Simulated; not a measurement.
# Charge state 0 of Br_O in MgO (Fm-3m), part 2 of 2

Wanted: the geometry of Br_O at charge 0 in MgO (Fm-3m), and the states that it brings. We take a cell of 54 host atoms with 1 O taken out and 1 Br put in.

Plane-wave PAW DFT, r2SCAN; relaxation and single points of a defect supercell.

So far: Set-up; Relaxing the atoms, r2SCAN.

**3. Levels and charges at this geometry**

Level of this step: plane-wave PAW DFT, r2SCAN; single point of a neutral defect supercell on the structure relaxed with r2SCAN; PAW set soft_1.

Defect states can disperse in a cell of this size, so the energy is taken again at a 2×2×2 shifted mesh, on the relaxed structure. This run also reports how far each state near the gap is spread, and the spin density at the nuclei.

The sampling is now a 2×2×2 shifted mesh.

q0_M1.point/input.yaml

```yaml
crystal:
  checkpoint: "../q0_M1.relax.run"
  host: checkpoint
basis:
  ecutwfc: 500
  xc_grid: 2
hamiltonian:
  xc: r2scan
  pseudopotentials: { kind: paw, paw: { folder: soft_1 } }
kpoints:
  mp_grid: { grid: [2, 2, 2], shift: [0.5, 0.5, 0.5] }
magnetization:
  spin_polarized: true
  initial_magnetization: 1
  spin_locking: { lock_magnetization: hard }
scf:
  occupations: { method: fermi_dirac, width: 0.01 }
  max_iter: 80
output:
  forces: true
  eigenvalues: true
  charged_corrections:
    epsilon: 3.24
    static_epsilon: 10.37
    defect_position: [0.5, 0.5, 0.5]
  eigenstates: { localisation: true }
  populations: true
  efg: {}
checkpoint:
  read: "../q0_M1.relax.run"
  write: "../q0_M1.point.run"
  compress: false
  write_wavefunctions: false
  write_every: 100000
```

Run with:

```console
dft run input.yaml --threads 4 --pin off --max-ram 7536MiB --backend cpu --events-out ev --progress --plain --runs-dir out
```

Numbers of over 12 decimals in the logs are rounded to 6 here.

Log:

```text
[...]
Warning: at least one further symmetry operation maps every atom of the structure, as the run holds it, onto an atom to within 2.46e-5 (fractional), and is not used: no operation is sought that the atoms, as the run holds them, miss by more than 2.00e-5, [...]
[...]
crystal.checkpoint: the structure is that of <dir>, a `relax` run, at its step 5: its result, under r2scan at a charge of 0 e; 54 atoms read, 0 with a starting moment; crystal.structure_sha256 for this input is
[...]
Crystal: 54 atoms, lattice volume = 502.776 Å³
Basis set: ecut = 500 eV, 12675 PW (Γ), exchange–correlation on 144×144×144 points (8 copies of the dense FFT grid, shifted against one another)
Bands: 271, of which v1, the nominal top of the filled ones, is band 217 counted from 1 (216 counted from 0)
Symmetry: 1 space group operations
[...]
k-points: 4 of 8 (time reversal used)
[...]
Stability of the state it starts from, as read at its close in the collinear treatment: not read, because the mixer in use, unlike msr1, does not test its closes by its own steps (another_mixer); its run was given moments
Starting moments: Σ|m| = 1 μB on 54 of 54 sites; this step starts from the density that it was given
[...]
SCF iter   9: F=-69670.105659 eV  HF=-69670.105659 eV  |F-HF|=2.34e-9  |Δ(HF+E_count)|=   6.65e-9  Δρ=1.02e-6 (↑1.02e-6 ↓9.58e-7)  dr2=1.06e-8  dr2_τ=3.84e-10  dr2_m=9.63e-11  M=1.000 μB ∫|m|=1.015 μB  ethr=1.40e-11  ⟨swp⟩=3.0  Hψ=4647  notcnv=0
SCF 1 converged in 9 iterations: F = -69670.105659 eV  dr2 = 1.06e-8
[...]
this state was not tested for a lower state beside it, because the mixer in use, unlike msr1, does not test its closes by its own steps (another_mixer; see scf.mixing.algorithm and scf.lower_state_search)
SCF converged after 9 iterations
Magnetization: 1.0000 μB (217.0000 up, 216.0000 down)
Absolute magnetization: 1.0155 μB (∫|ρ↑−ρ↓|, with the PAW one-centre terms)
[...]
Per-site moments (μB) at R_I (Å): [(0.00345588, 0.844792), (0.012288, 0.866022), (0.00575948, 0.861739), [... 51 left out ...]
Free energy (F): -69670.105659 eV
[...]
Internal energy: -69670.105659 eV  (E = F + TS)
E sigma→0 (E₀):  -69670.105659 eV
Fermi energy:    14.714797 (↑ 15.444288, ↓ 11.182278) eV
[...]
--- Forces (eV/Å), atoms counted from 1 ---
  atom   1  Mg     0.00032955     0.00045432    -0.00012400
  atom   2  O     -0.00049278    -0.00024365    -0.00081710
  [... 7 atoms left out ...]
  atom  10  O      0.00584739    -0.00560788    -0.00552059
  [... 11 atoms left out ...]
  atom  22  O     -0.00561594     0.00584068    -0.00545500
  [... 3 atoms left out ...]
  atom  26  O     -0.00517941    -0.00513765     0.00625170
  [... 1 atom left out ...]
  atom  28  Br     0.00109341     0.00065260     0.00002902
  atom  29  Mg    -0.00166764    -0.00083112     0.01596108
  [... 3 atoms left out ...]
  atom  33  Mg    -0.00127614     0.01662716    -0.00130431
  [... 1 atom left out ...]
  atom  35  Mg    -0.01625239     0.00273629     0.00230384
  [... 9 atoms left out ...]
  atom  45  Mg     0.01668481    -0.00140243    -0.00169485
  [... 1 atom left out ...]
  atom  47  Mg     0.00209721    -0.01607837     0.00206210
  [... 3 atoms left out ...]
  atom  51  Mg     0.00254466     0.00228220    -0.01621232
  [... 3 atoms left out ...]
  max |Σ_I F_I| component: 2.72e-2 eV/Å
--- PAW observables at the nuclei: V_zz in 10²¹ V/m², potentials from the cell's mean, atoms counted from 1 ---
  [... 18 lines on atoms farther from the defect left out ...]
  atom  10  O  V_zz =    +1.287357   η = 0.6688   by run symmetry: allowed
            electrostatic potential = -624.864862 V   contact ρ = 2154.074810 e/Å³   contact ρ_s (e/Å³): all electrons +0.827698, valence +0.804450
  [... 22 lines on atoms farther from the defect left out ...]
  atom  22  O  V_zz =    +1.287644   η = 0.6686   by run symmetry: allowed
[...]
atom  26  O  V_zz =    +1.288041   η = 0.6691   by run symmetry: allowed
[...]
atom  28  Br V_zz =    +0.219271   η = 0.0130   by run symmetry: allowed
[...]
atom  29  Mg V_zz =    -1.038651   η = 0.0177   by run symmetry: allowed
[...]
atom  33  Mg V_zz =    -1.040835   η = 0.0174   by run symmetry: allowed
[...]
atom  35  Mg V_zz =    -1.038206   η = 0.0175   by run symmetry: allowed
[...]
atom  45  Mg V_zz =    -1.040797   η = 0.0174   by run symmetry: allowed
[...]
atom  47  Mg V_zz =    -1.037709   η = 0.0174   by run symmetry: allowed
[...]
atom  51  Mg V_zz =    -1.039608   η = 0.0177   by run symmetry: allowed
[...]
--- Band table (eV; the first three rows and the last of 8) ---
[...]
[... further k-points left out ...]
--- Löwdin populations: 54 sites ---
  site symbol       q [e]    m [muB]
     0     Mg      8.4338     0.0156
     1      O      7.4316     0.0158
  [... 7 atoms left out ...]
     9      O      7.4320     0.0144
  [... 11 atoms left out ...]
    21      O      7.4320     0.0143
  [... 3 atoms left out ...]
    25      O      7.4320     0.0144
  [... 1 atom left out ...]
    27     Br      7.6116     0.0155
    28     Mg      8.4574     0.0174
  [... 3 atoms left out ...]
    32     Mg      8.4574     0.0174
  [... 1 atom left out ...]
    34     Mg      8.4574     0.0174
  [... 9 atoms left out ...]
    44     Mg      8.4574     0.0174
  [... 1 atom left out ...]
    46     Mg      8.4574     0.0174
  [... 3 atoms left out ...]
    50     Mg      8.4574     0.0174
  [... 3 atoms left out ...]
  spilling = 0.008669 (of n_electrons = 433.000000)
```

It took 2.7 min on 4 threads of Arm Neoverse V1, shared host; peak memory 3.9 GiB.

Reading the cycles: dr2 is the Hartree energy of the density residual (eV), the measure of convergence; HF is the Harris–Foulkes estimate of the energy, which meets the free energy F at convergence.

Under r2SCAN at a 2×2×2 shifted mesh the largest force component on this structure is 0.02 eV/Å.

States next to the filling edge at the first k-point, on the run's own zero (eigenstates.tsv). The participation number counts the atoms that a state is spread over, of 54; bands count from 0.

| spin | band | energy (eV) | occupation | participation | largest share on | share |
| --- | --- | --- | --- | --- | --- | --- |
| down | 210 | 7.561 | 1.00 | 23.5 | O22 | 0.08 |
| down | 211 | 7.665 | 1.00 | 22.1 | O22 | 0.07 |
| down | 212 | 7.735 | 1.00 | 27.1 | O8 | 0.06 |
| down | 213 | 7.735 | 1.00 | 27.1 | O20 | 0.06 |
| down | 214 | 8.059 | 1.00 | 24.7 | O12 | 0.07 |
| down | 215 | 8.059 | 1.00 | 24.7 | O24 | 0.08 |
| down | 216 | 14.298 | 0.00 | 53.5 | O2 | 0.02 |
| down | 217 | 16.097 | 0.00 | 51.4 | Br28 | 0.04 |
| down | 218 | 16.566 | 0.00 | 32.9 | Br28 | 0.10 |
| down | 219 | 16.566 | 0.00 | 32.9 | Br28 | 0.10 |
| down | 220 | 16.573 | 0.00 | 43.9 | Br28 | 0.06 |
| up | 211 | 7.639 | 1.00 | 21.9 | O22 | 0.07 |
| up | 212 | 7.704 | 1.00 | 27.1 | O8 | 0.06 |
| up | 213 | 7.704 | 1.00 | 27.1 | O20 | 0.06 |
| up | 214 | 8.030 | 1.00 | 24.6 | O12 | 0.07 |
| up | 215 | 8.030 | 1.00 | 24.6 | O24 | 0.08 |
| up | 216 | 14.205 | 1.00 | 53.5 | O2 | 0.02 |
| up | 217 | 16.015 | 0.00 | 51.9 | Br28 | 0.03 |
| up | 218 | 16.493 | 0.00 | 44.6 | Br28 | 0.06 |
| up | 219 | 16.496 | 0.00 | 34.8 | Br28 | 0.09 |
| up | 220 | 16.497 | 0.00 | 34.8 | Br28 | 0.09 |
| up | 221 | 16.832 | 0.00 | 43.5 | O18 | 0.04 |

Löwdin populations of the atoms near the centre, and their excess over far atoms of the same element, which can also hold differences between inequivalent host sites (the log counts sites from 0):

```csv
atom,distance from the centre (Å),electrons,excess
Br28,0.00,7.612,-
Mg33,2.35,8.457,0.000
Mg45,2.35,8.457,0.000
Mg29,2.35,8.457,0.000
Mg51,2.35,8.457,0.000
Mg35,2.35,8.457,0.000
Mg47,2.36,8.457,0.000
O26,2.98,7.432,-0.003
```

The atoms' spheres hold 0.45 of the 1 μB, none over 0.02 μB.

Contact couplings A = (2/3) μ0 ge μB gN μN ρs / (2S h), for each element's most abundant magnetic isotope:

```csv
atom,isotope,distance from the centre (Å),contact spin density (e/Å³),A (MHz)
Br28,79Br,0.00,1.77,294.4
O54,17O,5.15,0.977,-87.7
O2,17O,5.15,0.977,-87.7
O48,17O,5.15,0.958,-86.1
O52,17O,5.15,0.958,-86.1
O36,17O,5.15,0.958,-86.1
O8,17O,5.15,0.958,-86.1
O4,17O,5.15,0.958,-86.0
O20,17O,5.15,0.958,-86.0
O14,17O,4.26,0.953,-85.6
```

**4. Results**

```json
{"charge": "0", "total moment": "1.00 μB, locked in the input", "energy gained in the first finished relaxation of this state as set up": "5.34 eV, from the randomly displaced start", "largest displacement from the ideal sites": "0.25 Å", "neighbours of Br28": "Mg 2.35, Mg 2.35, Mg 2.35, Mg 2.35, Mg 2.35, Mg 2.35 Å", "move of Br28 off its site": "0.00 Å", "states at the filling edge": "highest filled above lowest empty"}
```

**Reading.** At charge 0 the cell relaxes by 5.34 eV from its start (a figure that depends in part on that start) in its first finished relaxation; after the last one (r2SCAN) atoms stand up to 0.25 Å from the ideal sites. The energy fell by 5.340 eV from the randomly displaced start; against the sites as typed, Mg33 ends farthest off, by 0.25 Å, once the mean shift is taken out. Under r2SCAN at a 2×2×2 shifted mesh, the highest filled level lies above the lowest empty one, over k-points or spin channels, under a smearing of 0.01 eV. Under r2SCAN the spin or a carrier reads as spread out; as far as it is, those hyperfine couplings shrink as the cell grows and aren't those of a centre alone. Keep in mind: the images are only 8.9 Å apart; r2SCAN makes the gap too small and tends to spread out bound carriers.

[Logs are printed without paths, hosts, clocks, repeated set-up lines and the standing remarks that a program may print on its own settings, such as how far it seeks lower states.]

[Hosts, paths, dates, database ids (printed as entryN), source tags and the programs' standing remarks are cut or masked in the printed files.]

[A defect's name tells the site on which it was built; relaxed atoms can leave that site.]

[For some hosts the program warned that the k-mesh of the response run may be too coarse for force constants and the static dielectric constant; such warnings are not shown here.]
